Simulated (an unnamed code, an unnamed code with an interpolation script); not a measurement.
# G0W0 band structure of ZnGeP2 (I-42d)

Wanted: quasiparticle gap and band widths of ZnGeP2 (I-42d) over the whole zone.

Calculated with the unnamed code; LDA, Wannier functions and G0W0, plane waves, PAW.

The database entry behind the starting cell differs from later determinations by our own check (c about 0.5 % long), so it need not match the best structure at ambient conditions.

## 1. Starting point

It takes space group I-42d (No. 122, tetragonal). Conventional cell: a = 5.460 Å, b = 5.460 Å, c = 10.760 Å, α = 90.00°, β = 90.00°, γ = 90.00°. Zn has 4 P at 2.40 Å nearest. Ge has 4 P at 2.31 Å nearest. Nearest to P lie 2 Ge at 2.31 Å and 2 Zn at 2.40 Å. Farther neighbours are not listed.

The cell and positions come from the Crystallography Open Database and are kept as given unless a step says otherwise.

## 2. LDA bands

Levels along a band path, at the cheap level, show where the edges lie and whether the meshes to come will hold them.

This step: DFT, LDA, plane waves, PAW; PAW set soft_1.

File input.yaml:

```yaml
crystal:
  lattice:
    - [-2.73, 2.73, 5.38]
    - [2.73, -2.73, 5.38]
    - [2.73, 2.73, -5.38]
  atoms:
    - { symbol: Zn, position: [0.0, 0.0, 0.0] }
    - { symbol: Zn, position: [0.75, 0.25, 0.5] }
    - { symbol: Ge, position: [0.5, 0.5, 0.0] }
    - { symbol: Ge, position: [0.25, 0.75, 0.5] }
    - { symbol: P, position: [0.375, 0.389, 0.514] }
    - { symbol: P, position: [0.611, 0.125, 0.986] }
    - { symbol: P, position: [0.875, 0.861, 0.486] }
    - { symbol: P, position: [0.139, 0.625, 0.014] }
kpoints:
  mp_grid: { grid: [4, 4, 4] }
  band_path:
    path:
      - [[0.0, 0.0, 0.0], [0.0, 0.0, 0.5], [0.25, 0.25, 0.25], [0.0, 0.5, 0.0], [0.0, 0.0, 0.0], [0.5, 0.5, -0.5], [0.31437256, 0.68562744, -0.31437256]]
      - [[-0.31437256, 0.31437256, 0.31437256], [0.0, 0.0, 0.0]]
      - [[0.0, 0.0, 0.5], [-0.12874511, 0.12874511, 0.5]]
      - [[0.5, 0.5, -0.12874511], [0.5, 0.5, -0.5]]
    npoints: 10
hamiltonian:
  xc: lda
  pseudopotentials: { kind: paw, paw: { folder: soft_1 }, xc_functional: pbe }
scf:
  occupations: { method: fermi_dirac, width: 0.02 }
  n_extra_bands: 85
output:
  eigenvalues: true
  forces: true
  stress: true
  fatbands: true
  write_density: true
  write_potential: true
  elf: true
  volumetric_format: npy
```

Command:

```sh
$ dft run input.yaml --threads 3 --pin off --max-ram 92160MiB --backend cuda --events-out ev --progress --plain --runs-dir out --devices 1 --max-vram 13GiB
```

Numbers of over 12 decimals in the logs are rounded to 6 here.

The program printed:

```text
scf.n_extra_bands = 85 over 36 filled bands (N_el = 72.0): the run solves 121 bands
GPUs: using 1 of 1 available (devices: 1).
Engine: dft, x86_64-unknown-linux-gnu
Pseudopotentials: kind: paw
Pseudopotential: Zn, paw, valence charge 12, recommended cutoff 420 eV (normal), soft_1/Zn.paw
Pseudopotential: Ge, paw, valence charge 14, recommended cutoff 420 eV (normal), soft_1/Ge.paw
Pseudopotential: P, paw, valence charge 5, recommended cutoff 420 eV (normal), soft_1/P.paw
Functional definition: SPW92
  exchange = slater_x
  correlation = pw_c
device memory: the entry about to start is reckoned to put 6.0 GiB on a device that reports 47.6 GiB free (of which the cap on the GPU budget leaves the run 13.0 GiB)
GPU FFT provider: cuFFT
GPU libraries: cuBLAS 13.8.2, cuFFT 12.4.0, cuSOLVER 12.3.4
Crystal: 8 atoms, lattice volume = 160.386 Å³
Basis set: ecut = 420 eV, 3081 PW (Γ)
Bands: 121, of which v1, the nominal top of the filled ones, is band 36 counted from 1 (35 counted from 0)
Symmetry: 8 space group operations
Space group: I-42d (ITA 122), of the structure as read, at distance tolerance 5.4e-5 Å
k-points: 13 of 64 (time reversal used)
Non-local potential: Zn, projectors of the file, l = 0: 2, l = 1: 2, l = 2: 3, l = 3: 1
Non-local potential: Ge, projectors of the file, l = 0: 2, l = 1: 2, l = 2: 3, l = 3: 1
Non-local potential: P, projectors of the file, l = 0: 2, l = 1: 2, l = 2: 1
PAW form: soft (Blöchl's): semilocal exchange-correlation on the pseudo side does not see the compensation charge
PAW frozen core: Zn, regenerated for the run's functional, and the local potential with it (the file was generated under x = pbe(κ = 0.804, μ = 0.219515), c = pbe(β = 0.066725))
PAW frozen core: Ge, regenerated for the run's functional, and the local potential with it (the file was generated under x = pbe(κ = 0.804, μ = 0.219515), c = pbe(β = 0.066725))
PAW frozen core: P, regenerated for the run's functional, and the local potential with it (the file was generated under x = pbe(κ = 0.804, μ = 0.219515), c = pbe(β = 0.066725))
PAW one-centre angular grid: Zn, 590 points (default); XC on 64 Gauss nodes
PAW one-centre angular grid: Ge, 590 points (default); XC on 64 Gauss nodes
PAW one-centre angular grid: P, 110 points (default); XC on 64 Gauss nodes
Initial density: superposition of atomic densities (chi_scale 0.1, normalization cell, long waves kept (reshape's long-wave potential 0.03 eV rms))
Initial wavefunctions: pseudopotential atomic-orbital guess
GPU buffer pool allocated for 91125 grid points (all kernels)
GPU transforms: local potential and band sums: pruned to the plane-wave sphere, on 45×45×45
Functional: x = slater, c = lda
SCF iter   1: F=—  HF=-17830.150364 eV  |F-HF|=—  |Δ(HF+E_count)|=         —  Δρ=3.96e-2  dr2=2.66e0  ethr=3.10e-3  ⟨swp⟩=6.0  Hψ=8124  notcnv=0  defer=588
preconditioner: auto → Resta (q_TF=auto, 2.387 Å⁻¹)  ε∞=1.8  [insulator: Δε(μ)=1.501 eV  Ē_g=28.635 eV  σ=0.020 eV  W_gap=1.00  n_scr=36 (ndim 8)  ℏωp=24.9 eV  f_vac=0.000  D(μ)=0.00/eV (n_scr^D=0)  ε∞_Penn≈1.8]
SCF iter   2: F=—  HF=-17829.551324 eV  |F-HF|=—  |Δ(HF+E_count)|=   5.99e-1  Δρ=2.02e-2  dr2=6.67e-1  ethr=3.10e-3  ⟨swp⟩=2.0  Hψ=1847  notcnv=0  defer=917
SCF iter   3: F=—  HF=-17829.370201 eV  |F-HF|=—  |Δ(HF+E_count)|=   1.81e-1  Δρ=3.74e-3  dr2=1.56e-2  ethr=9.26e-4  ⟨swp⟩=2.4  Hψ=1000  notcnv=0  defer=1021
SCF iter   4: F=—  HF=-17829.358375 eV  |F-HF|=—  |Δ(HF+E_count)|=   1.18e-2  Δρ=1.32e-3  dr2=1.86e-3  ethr=2.17e-5  ⟨swp⟩=3.0  Hψ=1155  notcnv=0  defer=1021
SCF iter   5: F=—  HF=-17829.358253 eV  |F-HF|=—  |Δ(HF+E_count)|=   1.23e-4  Δρ=4.42e-4  dr2=1.95e-4  ethr=2.58e-6  ⟨swp⟩=2.1  Hψ=2015  notcnv=0  defer=1019
SCF iter   6: F=—  HF=-17829.358262 eV  |F-HF|=—  |Δ(HF+E_count)|=   9.01e-6  Δρ=1.23e-4  dr2=1.94e-5  ethr=2.71e-7  ⟨swp⟩=2.0  Hψ=1011  notcnv=0  defer=1019
SCF iter   7: F=—  HF=-17829.358299 eV  |F-HF|=—  |Δ(HF+E_count)|=   3.71e-5  Δρ=2.99e-5  dr2=1.18e-6  ethr=2.69e-8  ⟨swp⟩=2.0  Hψ=988  notcnv=0  defer=1019
SCF iter   8: F=-17829.358299 eV  HF=-17829.358299 eV  |F-HF|=5.72e-9  |Δ(HF+E_count)|=   3.55e-7  Δρ=3.70e-6  dr2=2.06e-8  ethr=1.39e-10  ⟨swp⟩=20.5  Hψ=17435  notcnv=0
SCF 1 converged in 8 iterations: F = -17829.358299 eV  dr2 = 2.06e-8
[...]
device memory: the entry about to start is reckoned to put 4.9 GiB on a device that reports 45.6 GiB free (of which the cap on the GPU budget leaves the run 13.0 GiB)
NSCF: frozen V_eff on 94 k-points
SCF converged after 8 iterations
Free energy (F): -17829.358299 eV
Harris-Foulkes:  -17829.358299 eV  (|F-HF|=5.72e-9)
Internal energy: -17829.358299 eV  (E = F + TS)
E sigma→0 (E₀):  -17829.358299 eV
Fermi energy:    7.570902 eV
--- Per-component energies (eV) ---
  E_band       = -306.929686
  E_kinetic    = 757.053301
  E_local      = -9300.905607  (includes V_loc(G=0)·N_el)
  E_nonlocal   = 2218.952754
  E_hartree    = 3983.337646
  E_xc         = -587.027210
  E_vxc        = -479.633328  (∫ρ·V_xc dr)
  E_paw        = -9636.575514  (= ΣΔE_a)
  E_vpaw       = -1469.068884  (= ΣTr[D̂ρ^β])
  E_aug_tail   = -0.000492  (compensation charges beyond the density's cutoff)
  E_ewald      = -5271.593523
  E_core_change = 7.400346  (= ΣΔE_core)
  E_smearing   = -0.000000  (= −TS)
  E_closure    = 0.000000  (closes the sum)
  Σ components = -17829.358299   (vs F -17829.358299, Δ=0.00e0)
--- Forces (eV/Å), atoms counted from 1 ---
  atom   1  Zn     0.00000000     0.00000000     0.00000000
  atom   2  Zn     0.00000000    -0.00000000     0.00000000
  atom   3  Ge     0.00000000     0.00000000     0.00000000
  atom   4  Ge     0.00000000     0.00000000     0.00000000
  atom   5  P     -0.74381170     0.00000000     0.00000000
  atom   6  P     -0.00000000     0.74381170     0.00000000
  atom   7  P      0.74381170     0.00000000     0.00000000
  atom   8  P     -0.00000000    -0.74381170     0.00000000
  max |Σ_I F_I| component: 1.25e-16 eV/Å
--- Stress (GPa, compression-positive) ---
       -2.897812       0.000000       0.000000
        0.000000      -2.897812      -0.000000
        0.000000       0.000000      -3.261636
  P = ⅓ Tr σ = -3.0191 GPa (-30.191 kbar)
--- Band table (eV; the first three rows and the last of 13) ---
  k-point 0: bands = [... 32 lower, 4.5622, 6.9073, 6.9073, 6.9637, 8.2605, 8.3361, 8.6634, 10.1008, ... 81 higher]
  k-point 1: bands = [... 32 lower, 4.9224, 5.3273, 5.7310, 6.6841, 8.8707, 9.0844, 9.8418, 10.6647, ... 81 higher]
  k-point 2: bands = [... 32 lower, 5.8608, 5.8608, 6.2893, 6.2893, 8.2039, 8.2039, 9.9684, 9.9684, ... 81 higher]
  k-point 12: bands = [... 32 lower, 5.0716, 5.0716, 5.7517, 5.7517, 8.3070, 8.3070, 8.4517, 8.4517, ... 81 higher]
```

It took 14 s on 1 × NVIDIA H100 80GB HBM3 (shared by 6 runs) with 3 threads of AMD EPYC 7R13 (Zen 3), shared host; peak memory 1.1 GiB.

Numbers from this step:

* pressure: -3.019 GPa
* filled bands: 36
* gap: 1.210 eV
* valence top at: Γ
* conduction bottom at: k = (0.426, 0.574, -0.426)
* least direct gap: 1.297 eV

The gap is indirect, with the least direct gap 0.09 eV higher.

Valence density in the ac plane of the conventional cell at fractional y = 0.000, with atoms of Zn and Ge within 0.2 Å of it. It is the smooth field of the valence electrons, not physical close to the nuclei.

Ten steps, logarithmic in the rise over the least value, from '_' (0 e/Å³) to '@' (31 e/Å³), each cell a mean:
```
%%++::__________________..--##
--::..__________________....::
______________________________
____________........__________
__________..--++==::..________
__________::**@@%%==..________
________..::++%%##--..________
__________..::--::....________
______________________________
......__________________......
++--....________________..::==
@@**::..________________..==%%
%%++::..________________..--##
--::....________________....::
........______________........
________..............________
________....--++==::..________
________..::**@@%%==..________
________..::++%%##--..________
________....::--::....________
__________..........__________
....______________________....
++--..__________________..::==
@@**::__________________..==%%
```
Columns run along a (5.5 Å), rows up along c (10.8 Å), edges of the conventional cell, whose origin can differ from the input's. Atoms in or near the plane, at fractional coordinates: Zn at (0.00, 0.00), Zn at (0.50, 0.75), Ge at (0.00, 0.50), Ge at (0.50, 0.25).

ELF in the ac plane of the conventional cell at fractional y = 0.000, with atoms of Zn and Ge within 0.2 Å of it. It is the smooth field of the valence electrons, not physical close to the nuclei.

Values, 24 rows by 15 columns, each cell a mean:
```
0.01 0.06 0.17 0.21 0.17 0.08 0.04 0.02 0.03 0.06 0.13 0.21 0.19 0.11 0.02
0.13 0.17 0.24 0.32 0.29 0.18 0.10 0.06 0.08 0.14 0.24 0.33 0.28 0.20 0.14
0.19 0.24 0.35 0.43 0.42 0.32 0.22 0.16 0.18 0.27 0.38 0.44 0.40 0.28 0.21
0.13 0.18 0.29 0.39 0.40 0.30 0.21 0.18 0.19 0.25 0.37 0.41 0.34 0.23 0.15
0.04 0.07 0.14 0.24 0.26 0.20 0.12 0.07 0.09 0.17 0.24 0.27 0.18 0.10 0.05
0.02 0.03 0.08 0.17 0.20 0.15 0.03 0.00 0.01 0.10 0.18 0.20 0.12 0.05 0.02
0.03 0.06 0.16 0.27 0.25 0.16 0.06 0.01 0.03 0.12 0.21 0.28 0.21 0.10 0.04
0.08 0.15 0.31 0.46 0.43 0.27 0.17 0.13 0.14 0.21 0.36 0.48 0.38 0.21 0.10
0.23 0.30 0.42 0.52 0.53 0.41 0.26 0.19 0.22 0.34 0.50 0.54 0.47 0.35 0.25
0.40 0.44 0.49 0.47 0.40 0.31 0.19 0.13 0.16 0.25 0.36 0.44 0.49 0.47 0.41
0.29 0.38 0.45 0.40 0.23 0.12 0.07 0.04 0.05 0.09 0.17 0.33 0.45 0.43 0.32
0.38 0.23 0.40 0.37 0.18 0.07 0.03 0.02 0.02 0.04 0.12 0.30 0.41 0.32 0.22
0.23 0.28 0.45 0.46 0.28 0.13 0.05 0.03 0.04 0.09 0.20 0.40 0.47 0.37 0.21
0.37 0.45 0.56 0.56 0.42 0.26 0.13 0.08 0.10 0.20 0.34 0.51 0.58 0.51 0.39
0.37 0.45 0.54 0.54 0.50 0.43 0.31 0.23 0.26 0.38 0.47 0.53 0.55 0.50 0.40
0.16 0.24 0.37 0.48 0.57 0.57 0.47 0.40 0.43 0.53 0.59 0.52 0.42 0.30 0.19
0.05 0.10 0.22 0.39 0.54 0.51 0.39 0.29 0.33 0.46 0.55 0.47 0.29 0.15 0.07
0.02 0.04 0.10 0.25 0.42 0.41 0.22 0.34 0.21 0.34 0.44 0.33 0.15 0.06 0.03
0.02 0.03 0.07 0.19 0.38 0.41 0.27 0.26 0.22 0.37 0.42 0.28 0.11 0.05 0.02
0.06 0.10 0.18 0.29 0.43 0.48 0.43 0.36 0.39 0.46 0.47 0.36 0.23 0.14 0.08
0.17 0.24 0.38 0.47 0.49 0.48 0.41 0.36 0.38 0.45 0.49 0.49 0.43 0.30 0.19
0.18 0.23 0.38 0.53 0.51 0.38 0.23 0.16 0.19 0.31 0.46 0.54 0.46 0.28 0.19
0.07 0.13 0.22 0.36 0.38 0.25 0.11 0.05 0.07 0.18 0.33 0.40 0.27 0.17 0.09
0.00 0.04 0.15 0.22 0.21 0.11 0.04 0.02 0.03 0.07 0.16 0.23 0.18 0.09 0.01
```
Columns run along a (5.5 Å), rows up along c (10.8 Å), edges of the conventional cell, whose origin can differ from the input's. Atoms in or near the plane, at fractional coordinates: Zn at (0.00, 0.00), Zn at (0.50, 0.75), Ge at (0.00, 0.50), Ge at (0.50, 0.25).

## 3. Wannier functions (Ge:4s Ge:4p P:3p Zn:4s Zn:3d) on 8×8×8

Localised functions give a small Hamiltonian that interpolates between mesh points at no cost.

This step: maximally localised Wannier functions, LDA, plane waves, PAW; PAW set soft_1.

input.yaml, the sections that differ from step 2:

```yaml
kpoints:
  mp_grid: { grid: [4, 4, 4] }
scf:
  occupations: { method: fixed }
  n_extra_bands: 85
output:
  wannier:
    kmesh: [8, 8, 8]
    projections:
      - { species: Ge, l: s, shell: 4 }
      - { species: Ge, l: p, shell: 4 }
      - { species: P, l: p, shell: 3 }
      - { species: Zn, l: s, shell: 4 }
      - { species: Zn, l: d, shell: 3 }
    minimise: true
    write_hr: true
    seedname: w
    conv_tol: 1.0e-06
    max_iter: 20000
    stability_check: false
    disentanglement:
      window: [-2.69, 15.8]
      frozen_window: [-2.69, 11.17]
      conv_tol: 1.0e-08
# crystal, hamiltonian: as in step 2
```

The program printed:

```text
[...]
GPUs: using 1 of 1 available (devices: 1).
[...]
GPU FFT provider: cuFFT
GPU libraries: cuBLAS 13.8.2, cuFFT 12.4.0, cuSOLVER 12.3.4
Crystal: 8 atoms, lattice volume = 160.386 Å³
Basis set: ecut = 420 eV, 3081 PW (Γ)
Bands: 121, of which v1, the nominal top of the filled ones, is band 36 counted from 1 (35 counted from 0)
Symmetry: 8 space group operations
[...]
k-points: 13 of 64 (time reversal used)
[...]
GPU buffer pool allocated for 91125 grid points (all kernels)
[...]
SCF iter   1: F=—  HF=-17830.149950 eV  |F-HF|=—  |Δ(HF+E_count)|=         —  Δρ=3.96e-2  dr2=2.67e0  ethr=3.10e-3  ⟨swp⟩=4.8  Hψ=5756  notcnv=0  defer=1069
[...]
SCF iter   9: F=-17829.358299 eV  HF=-17829.358299 eV  |F-HF|=3.84e-9  |Δ(HF+E_count)|=   5.05e-8  Δρ=1.97e-6  dr2=4.81e-9  ethr=1.39e-10  ⟨swp⟩=13.9  Hψ=13685  notcnv=0
SCF 1 converged in 9 iterations: F = -17829.358299 eV  dr2 = 4.81e-9
[...]
NSCF: frozen V_eff on 13 k-points
the band table was solved once the SCF had ended and its energy, with any forces and stress, was formed, with the checks that follow a solve (5879 applications of the Hamiltonian). They found nothing against the state; the energy, forces and stress were not computed again (output.eigenvalues in the input reference)
[...]
the Wannier pass solved 62 of the 512 points of its mesh, and has the states at the others by symmetry: states obtained by the crystal's operations at points that were solved too leave a residual of 5.41e-13 eV (read by the count's bands and the next), within 8.33e-6 eV
SCF converged after 9 iterations
Free energy (F): -17829.358299 eV
[...]
Internal energy: -17829.358299 eV  (E = F + TS)
E sigma→0 (E₀):  -17829.358299 eV
Fermi energy:    6.963715 eV
[...]
--- Band table (eV; the first three rows and the last of 13) ---
  k-point 0: bands = [... 32 lower, 4.5622, 6.9073, 6.9073, 6.9637, 8.2605, 8.3361, 8.6635, 10.1008, ... 81 higher]
  k-point 1: bands = [... 32 lower, 4.9224, 5.3273, 5.7310, 6.6842, 8.8707, 9.0844, 9.8418, 10.6647, ... 81 higher]
  k-point 2: bands = [... 32 lower, 5.8608, 5.8608, 6.2893, 6.2893, 8.2040, 8.2040, 9.9684, 9.9684, ... 81 higher]
  k-point 12: bands = [... 32 lower, 5.0716, 5.0716, 5.7517, 5.7517, 8.3070, 8.3070, 8.4517, 8.4517, ... 81 higher]
Wannier search: line search 1 of at most 20000: gauge-dependent spread (as the search counts it) 22.3850341 Å², largest recent change 2.2e0 Å² against conv_tol 1.0e-6 Å², 0 stops escaped
[...]
```

The job ended after 36 s (1 × NVIDIA H100 80GB HBM3 (shared by 6 runs) with 3 threads; peak memory 2.3 GiB).

Numbers from this step:

| Item | Value |
| --- | --- |
| gauge-invariant spread | 88.27 Å² |
| diagonal spread | 0.3716 Å² |
| off-diagonal spread | 17.26 Å² |
| total spread | 105.9 Å² |
| least projectability | 0.1249 |
| localisation steps | 436 |
| disentanglement steps | 170 |
| r.m.s. interpolation error | 0.002802 eV |
| r.m.s. error near the gap | 0.004544 eV |

Near the gap the model misses directly solved bands by 4.5 meV r.m.s. and by 60 meV at most in the window tested. This tests the starting bands, not the corrections carried with them.

Wannier functions, by row:

```tsv
function	x (Å)	y (Å)	z (Å)	spread (Å²)	nearest atom	distance (Å)
1	0	0	5.38	4.677	Ge3	0
2	2.73	0	2.69	4.677	Ge4	0
3	0	0	5.38	6.17	Ge3	0
4	0	0	5.055	6.155	Ge3	0.325
5	0	0	5.705	6.155	Ge3	0.325
6	2.73	0	2.69	6.17	Ge4	0
7	2.73	0	3.015	6.155	Ge4	0.325
8	2.73	0	2.365	6.155	Ge4	0.325
9	1.354	1.365	1.345	3.705	P5	0.088
10	1.209	1.365	1.345	3.636	P5	0.233
11	1.367	1.365	1.345	3.657	P5	0.074
12	1.365	4.106	-1.345	3.705	P6	0.088
13	1.365	4.093	-1.345	3.657	P6	0.074
14	1.365	4.251	-1.345	3.636	P6	0.233
15	1.376	1.365	6.725	3.705	P7	0.088
16	1.521	1.365	6.725	3.636	P7	0.233
17	1.363	1.365	6.725	3.657	P7	0.074
18	1.365	-1.376	4.035	3.705	P8	0.088
19	1.365	-1.363	4.035	3.657	P8	0.074
20	1.365	-1.521	4.035	3.636	P8	0.233
21	0	0	0	5.673	Zn1	0
22	0	2.73	2.69	5.673	Zn2	0
23	0	0	0	0.338	Zn1	0
24	0	0	0.004	0.48	Zn1	0.004
25	0	0	-0.004	0.48	Zn1	0.004
26	0	0	0	0.338	Zn1	0
27	0	0	0	0.487	Zn1	0
28	0	2.73	2.69	0.338	Zn2	0
29	0	2.73	2.686	0.48	Zn2	0.004
30	0	2.73	2.694	0.48	Zn2	0.004
31	0	2.73	2.69	0.338	Zn2	0
32	0	2.73	2.69	0.487	Zn2	0
```

Frozen up to 4.21 eV; above it the model need not follow the bands. The electronic bands at the labelled points (eV, zero at the valence-band top):

```tsv
point	band 33	band 34	band 35	band 36	band 37	band 38	band 39	band 40
Γ	-2.40	-0.06	-0.06	0.00	1.30	1.37	1.70	3.14
halfway	-2.04	-1.64	-1.23	-0.28	1.91	2.12	2.88	3.70
X	-1.10	-1.10	-0.67	-0.67	1.24	1.24	3.00	3.00
halfway	-1.10	-1.10	-0.87	-0.87	1.57	1.57	2.92	2.92
P	-1.09	-1.09	-1.02	-1.02	1.95	1.95	2.73	2.73
halfway	-1.77	-1.52	-1.21	-1.05	1.96	2.33	2.84	3.55
N	-2.34	-1.80	-1.55	-0.88	2.35	2.50	2.82	3.89
halfway	-2.31	-1.75	-0.82	-0.37	2.11	2.39	2.50	2.96
Γ	-2.40	-0.06	-0.06	0.00	1.30	1.37	1.70	3.14
halfway	-2.13	-1.51	-0.72	-0.72	1.49	1.99	2.15	2.54
M	-1.89	-1.89	-1.21	-1.21	1.34	1.34	1.49	1.49
halfway	-2.25	-1.61	-1.53	-1.05	1.22	1.89	1.96	2.04
S	-2.26	-2.04	-1.12	-0.74	1.42	2.50	2.60	3.02
jump to S0	-2.26	-2.04	-1.12	-0.74	1.42	2.50	2.60	3.02
halfway	-2.27	-1.66	-1.02	-0.69	2.01	2.84	2.93	2.99
Γ	-2.40	-0.06	-0.06	0.00	1.30	1.37	1.70	3.14
jump to X	-1.10	-1.10	-0.67	-0.67	1.24	1.24	3.00	3.00
halfway	-1.13	-1.13	-0.79	-0.79	1.35	1.35	3.21	3.21
R	-1.21	-1.21	-1.02	-1.02	1.62	1.62	3.47	3.47
jump to G	-1.21	-1.21	-1.02	-1.02	1.62	1.62	3.47	3.47
halfway	-1.71	-1.71	-1.32	-1.32	1.76	1.76	2.42	2.42
M	-1.89	-1.89	-1.21	-1.21	1.34	1.34	1.49	1.49
```

The same for Kohn-Sham, solved directly:

```tsv
point	band 33	band 34	band 35	band 36	band 37	band 38	band 39	band 40
Γ	-2.40	-0.06	-0.06	0.00	1.30	1.37	1.70	3.14
X	-1.10	-1.10	-0.67	-0.67	1.24	1.24	3.00	3.00
P	-1.09	-1.09	-1.02	-1.02	1.95	1.95	2.73	2.73
N	-2.34	-1.80	-1.55	-0.88	2.35	2.50	2.82	3.89
Γ	-2.40	-0.06	-0.06	0.00	1.30	1.37	1.70	3.14
M	-1.89	-1.89	-1.21	-1.21	1.34	1.34	1.49	1.49
S	-2.26	-2.04	-1.12	-0.73	1.42	2.50	2.61	3.02
S0	-2.26	-2.04	-1.12	-0.73	1.42	2.50	2.61	3.02
Γ	-2.40	-0.06	-0.06	0.00	1.30	1.37	1.70	3.14
X	-1.10	-1.10	-0.67	-0.67	1.24	1.24	3.00	3.00
R	-1.21	-1.21	-1.02	-1.02	1.62	1.62	3.47	3.47
G	-1.21	-1.21	-1.02	-1.02	1.62	1.62	3.47	3.47
M	-1.89	-1.89	-1.21	-1.21	1.34	1.34	1.49	1.49
```

(Continued in part 2 of 2.)

[Paths, hosts, dates, memory and timing lines, banners, echoed tables and standing remarks are left out of the program output.]

[Logs are printed without paths, hosts, clocks, repeated set-up lines and the standing remarks that a program may print on its own settings, such as how far it seeks lower states.]

[Runs of the session that timed out or met a known fault of the program may be left out.]

[Hosts, paths, dates, database ids (printed as entryN), source tags and the programs' standing remarks are cut or masked in the printed files.]
